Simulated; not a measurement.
# Charge state +1 of W_Si in SiC (P6_3mc), part 2 of 2

How does the lattice of SiC (P6_3mc) respond to W_Si at charge +1, and which states lie at the filling edge? The model is a cell of 108 host atoms with 1 Si taken out and 1 W put in.

Plane-wave PAW DFT, r2SCAN; relaxation and single points of a defect supercell at fixed charge in a uniform background.

So far: Starting point; Geometry, r2SCAN.

**3. Single point**

Level of this step: plane-wave PAW DFT, r2SCAN; single point of a charged defect supercell on the structure relaxed with r2SCAN; PAW set soft_1.

The relaxed structure is kept and the sampling changed to a 2×2×2 shifted mesh. This run also reports how far each state near the gap is spread, and the spin density at the nuclei.

The sampling is now a 2×2×2 shifted mesh.

Input file qp1_M1.point/input.yaml:

```yaml
crystal:
  checkpoint: "../qp1_M1.relax.run"
  host: checkpoint
total_charge: 1
basis:
  ecutwfc: 500
  xc_grid: 2
hamiltonian:
  xc: r2scan
  pseudopotentials: { kind: paw, paw: { folder: soft_1 } }
kpoints:
  mp_grid: { grid: [2, 2, 2], shift: [0.5, 0.5, 0.5] }
magnetization:
  spin_polarized: true
  initial_magnetization: 1
  spin_locking: { lock_magnetization: hard }
scf:
  occupations: { method: fermi_dirac, width: 0.01 }
  max_iter: 60
output:
  forces: true
  eigenvalues: true
  charged_corrections:
    epsilon: [7.09, 7.09, 7.35]
    static_epsilon: [10.43, 10.43, 10.95]
    defect_position: [0.666667, 0.666667, 0.499722]
  eigenstates: { localisation: true }
  populations: true
  efg: {}
checkpoint:
  read: "../qp1_M1.relax.run"
  write: "../qp1_M1.point.run"
  compress: false
  write_wavefunctions: false
  write_every: 100000
```

Started as:

```console
> dft run input.yaml --threads 4 --pin off --max-ram 15073MiB --backend cpu --events-out ev --progress --plain --runs-dir out
```

Numbers of over 12 decimals in the logs are rounded to 6 here.

The program printed:

```text
[...]
crystal.checkpoint: the structure is that of <dir>, a `relax` run, at its step 6: its result, under r2scan at a charge of 1 e; 108 atoms read, 0 with a starting moment; crystal.structure_sha256 for this input is
W: output.efg is read without spin–orbit coupling, which moves field gradients at and beside such atoms by some per cent and up to a factor of two; PAW files take it under magnetization.noncollinear and magnetization.spin_orbit
[...]
Crystal: 108 atoms, lattice volume = 1116.095 Å³
Basis set: ecut = 500 eV, 28399 PW (Γ), exchange–correlation on 144×144×240 points (8 copies of the dense FFT grid, shifted against one another)
Bands: 329, of which v1, the nominal top of the filled ones, is band 221 counted from 1 (220 counted from 0)
Symmetry: 1 space group operations
[...]
k-points: 4 of 8 (time reversal used)
[...]
Stability of the state it starts from, as read at its close in the collinear treatment: not read, because the mixer in use, unlike msr1, does not test its closes by its own steps (another_mixer); its run was given moments
Starting moments: Σ|m| = 1 μB on 108 of 108 sites; this step starts from the density that it was given
[...]
SCF iter  15: F=-57897.606799 eV  HF=-57897.606799 eV  |F-HF|=6.84e-10  |Δ(HF+E_count)|=   3.49e-8  Δρ=4.24e-7 (↑4.24e-7 ↓2.64e-7)  dr2=2.74e-9  dr2_τ=4.43e-11  dr2_m=2.66e-10  M=1.000 μB ∫|m|=1.192 μB  ethr=3.66e-12  ⟨swp⟩=6.1  Hψ=9590  notcnv=0
SCF 1 converged in 15 iterations: F = -57897.606799 eV  dr2 = 2.74e-9
[...]
this state was not tested for a lower state beside it, because the mixer in use, unlike msr1, does not test its closes by its own steps (another_mixer; see scf.mixing.algorithm and scf.lower_state_search)
SCF converged after 15 iterations
Magnetization: 1.0000 μB (221.0000 up, 220.0000 down)
Absolute magnetization: 1.1964 μB (∫|ρ↑−ρ↓|, with the PAW one-centre terms)
[...]
Per-site moments (μB) at R_I (Å): [(4.817626900151204e-7, 0.775088), (-6.51482742698845e-6, 0.775376), (0.00040686, 0.774657), [... 105 left out ...]
Free energy (F): -57897.606799 eV
[...]
Internal energy: -57897.606798 eV  (E = F + TS)
E sigma→0 (E₀):  -57897.606799 eV
Entropy (-TS):   -0.000001 eV (-0.000 meV/atom)
Fermi energy:    10.916591 (↑ 10.916591, ↓ 10.461217) eV
[...]
--- Forces (eV/Å), atoms counted from 1 ---
  atom   1  Si     0.04156603    -0.02250511     0.03406915
  atom   2  Si    -0.04533200     0.02949885     0.03877031
  [... 2 atoms left out ...]
  atom   5  Si    -0.03818606    -0.11515524     0.01670327
  [... 23 atoms left out ...]
  atom  29  Si     0.11056271    -0.02996036    -0.01513137
  [... 23 atoms left out ...]
  atom  53  Si     0.08423286     0.09329339     0.01596461
  [... 5 atoms left out ...]
  atom  59  C     -0.34475593    -0.09482855    -0.16552143
  [... 3 atoms left out ...]
  atom  63  Si     0.04947796    -0.01954661     0.03499413
  [... 7 atoms left out ...]
  atom  71  C     -0.09072856     0.04159241    -0.08318928
  [... 17 atoms left out ...]
  atom  89  Si     0.07823199    -0.07829347    -0.01590477
  [... 11 atoms left out ...]
  atom 101  W      0.29549017    -0.16338887     0.22103744
  [... 2 atoms left out ...]
  atom 104  C      0.05221920    -0.03335513    -0.04587814
  [... 2 atoms left out ...]
  atom 107  C     -0.08786572     0.33809993    -0.15883064
  [... 1 atom left out ...]
  max |Σ_I F_I| component: 4.89e-2 eV/Å
--- PAW observables at the nuclei: V_zz in 10²¹ V/m², potentials from the cell's mean, atoms counted from 1 ---
  [... 8 lines on atoms farther from the defect left out ...]
  atom   5  Si V_zz =    +2.303703   η = 0.0888   by run symmetry: allowed
            electrostatic potential = -1361.356945 V   contact ρ = 12850.873949 e/Å³   contact ρ_s (e/Å³): all electrons +0.007027, valence +0.007235
  [... 46 lines on atoms farther from the defect left out ...]
  atom  29  Si V_zz =    +1.105142   η = 0.4292   by run symmetry: allowed
[...]
atom  53  Si V_zz =    +2.315408   η = 0.0913   by run symmetry: allowed
[...]
atom  59  C  V_zz =    +0.832950   η = 0.8968   by run symmetry: allowed
[...]
atom  63  Si V_zz =    +2.340456   η = 0.2179   by run symmetry: allowed
[...]
atom  71  C  V_zz =    -0.860961   η = 0.6977   by run symmetry: allowed
[...]
atom  89  Si V_zz =    +1.118252   η = 0.4248   by run symmetry: allowed
[...]
atom 101  W  V_zz =   +17.849499   η = 0.5815   by run symmetry: allowed
[...]
atom 104  C  V_zz =    -0.953068   η = 0.7875   by run symmetry: allowed
[...]
atom 107  C  V_zz =    +0.828605   η = 0.8954   by run symmetry: allowed
[...]
F Makov-Payne    = n/a  (the rows are of the electrons' constant alone; dft place-levels tells what screens the charge)
[...]
--- Band table (eV; the first three rows and the last of 8) ---
[...]
[... further k-points left out ...]
--- Löwdin populations: 108 sites ---
  site symbol       q [e]    m [muB]
     0     Si      2.9252     0.0000
     1     Si      2.9282     0.0001
  [... 2 atoms left out ...]
     4     Si      2.9496     0.0015
  [... 23 atoms left out ...]
    28     Si      2.9550     0.0230
  [... 23 atoms left out ...]
    52     Si      2.9497     0.0015
  [... 5 atoms left out ...]
    58      C      4.8901    -0.0142
  [... 3 atoms left out ...]
    62     Si      2.9456     0.0016
  [... 7 atoms left out ...]
    70      C      4.8922    -0.0124
  [... 17 atoms left out ...]
    88     Si      2.9550     0.0227
  [... 11 atoms left out ...]
   100      W     12.8243     0.8106
  [... 2 atoms left out ...]
   103      C      4.8976     0.0018
  [... 2 atoms left out ...]
   106      C      4.8902    -0.0142
  [... 1 atom left out ...]
  spilling = 0.009870 (of n_electrons = 441.000000)
```

Run time: 12 min. Hardware: 4 threads of Arm Neoverse V1, shared host; peak memory 9.3 GiB; 45 min of CPU time.

In the SCF lines HF is the Harris–Foulkes energy and dr2 the Hartree energy of the density residual, in eV; the loop may stop once dr2 is under the threshold and the program's other checks hold. Hψ counts applications of the Hamiltonian.

Under r2SCAN at a 2×2×2 shifted mesh the largest force component on this structure is 0.34 eV/Å, so it isn't at rest in these settings.

From eigenstates.tsv, first k-point; energies on the run's zero. The participation number counts the atoms that a state is spread over, of 108; bands count from 0.

```
spin  band  energy (eV)  occupation  participation  largest share on  share
down   214        8.870        1.00           67.1               C79   0.03
down   215        8.939        1.00           68.8              C106   0.03
down   216        9.060        1.00           73.9              C108   0.03
down   217        9.110        1.00           72.2               C94   0.03
down   218        9.190        1.00           64.4               C91   0.03
down   219        9.313        1.00           72.4               C12   0.02
down   220       11.729        0.00            4.0              W101   0.48
down   221       11.983        0.00            7.0              W101   0.36
down   222       12.071        0.00           18.3              W101   0.20
down   223       12.200        0.00           25.7              W101   0.16
down   224       12.548        0.00           20.6              W101   0.19
  up   215        8.934        1.00           69.1              C106   0.03
  up   216        9.055        1.00           73.9              C108   0.03
  up   217        9.102        1.00           72.5               C94   0.03
  up   218        9.186        1.00           64.3               C91   0.03
  up   219        9.310        1.00           71.9               C12   0.02
  up   220       10.757        1.00            3.9              W101   0.49
  up   221       11.357        0.00            3.9              W101   0.49
  up   222       11.955        0.00           23.5              W101   0.16
  up   223       12.119        0.00           25.9              W101   0.16
  up   224       12.487        0.00           17.9              W101   0.20
  up   225       12.672        0.00           77.1              W101   0.04
```

Under r2SCAN at the first k-point of a 2×2×2 shifted mesh, the highest filled state is spin up, spread over 4 of 108 atoms, and the lowest empty one, 0.60 eV above it, is spin up, spread over 4 of 108 atoms.

Löwdin populations of the atoms near the centre, and their excess over far atoms of the same element, which can also hold differences between inequivalent host sites (the log counts sites from 0):

```
atom  distance from the centre (Å)  electrons  excess
W101                          0.03     12.824       -
 C59                          1.97      4.890  -0.083
C107                          1.97      4.890  -0.083
 C71                          1.99      4.892  -0.081
C104                          2.01      4.898  -0.076
Si53                          3.10      2.950   0.015
Si89                          3.11      2.955   0.021
 Si5                          3.11      2.950   0.015
```

The largest moments in the atoms' spheres: W101 0.36, Si65 0.01, Si77 0.01, Si29 0.01, Si89 0.01, Si51 0.01 μB.

Contact couplings A = (2/3) μ0 ge μB gN μN ρs / (2S h), for each element's most abundant magnetic isotope:

```
atom  isotope  distance from the centre (Å)  contact spin density (e/Å³)  A (MHz)
W101     183W                          0.03                        -2.03    -56.6
Si29     29Si                          3.11                        0.350    -46.1
Si51     29Si                          3.13                        0.347    -45.6
Si89     29Si                          3.11                        0.345    -45.4
Si65     29Si                          3.12                        0.344    -45.3
Si99     29Si                          3.14                        0.343    -45.2
Si77     29Si                          3.13                        0.340    -44.7
Si50     29Si                          3.13                        0.160    -21.0
Si98     29Si                          3.13                        0.159    -20.9
C107      13C                          1.97                      -0.0645    -10.7
```

From the caveats of place-levels on the r2SCAN run of this state at a 2×2×2 shifted mesh, each cut to its opening words:

- charge +1 (1 μB): flagged: stability check not made

**4. Results**

```
charge                                                                 : +1
total moment                                                           : 1.00 μB, locked in the input
energy gained in the first finished relaxation of this state as set up : 4.16 eV, from the randomly displaced start
largest displacement from the ideal sites                              : 0.12 Å
neighbours of W101                                                     : C 1.98, C 1.99, C 1.99, C 1.99, Si 3.10, Si 3.10, Si 3.11, Si 3.11, Si 3.12, Si 3.12, Si 3.12, Si 3.13, Si 3.13, Si 3.13 Å
correction by place-levels, image charge and alignment (r2SCAN)        : 0.35 eV
move of W101 off its site                                              : 0.03 Å
highest filled state at the first k-point                              : spin up, spread over 4 of 108 atoms
lowest empty state at the first k-point                                : 0.60 eV above it, spin up, spread over 4 of 108 atoms
```

In words: At charge +1 the cell relaxes by 4.16 eV from its start (a figure that depends in part on that start) in its first finished relaxation; after the last one (r2SCAN) atoms stand up to 0.12 Å from the ideal sites; at the first k-point the highest filled state is spread over 4 of 108 atoms and the lowest empty one lies 0.60 eV above it. place-levels (r2SCAN) holds charge +1 at 1 μB, and puts (+1/0) at 1.32 eV above the valence top, with a gap of 2.37 eV. The energy fell by 4.160 eV from the randomly displaced start; against the sites as typed, C104 ends farthest off, by 0.12 Å, once the mean shift is taken out. Against a neutral run at the same places, place-levels reads the difference in charge as narrow (1.16 Å where it is widest against the cell, wide from 1.39 Å); the carrier so read can be that of either run. Keep in mind: r2SCAN makes the gap too small and tends to spread out bound carriers; spin–orbit coupling, which can matter with heavy atoms, is left out; force components of up to 0.34 eV/Å remain in a run at the final settings.

[Logs are printed without paths, hosts, clocks, repeated set-up lines and the standing remarks that a program may print on its own settings, such as how far it seeks lower states.]

[Hosts, paths, dates, database ids (printed as entryN), source tags and the programs' standing remarks are cut or masked in the printed files.]

[A defect's name tells the site on which it was built; relaxed atoms can leave that site.]

[For some hosts the program warned that the k-mesh of the response run may be too coarse for force constants and the static dielectric constant; such warnings are not shown here.]
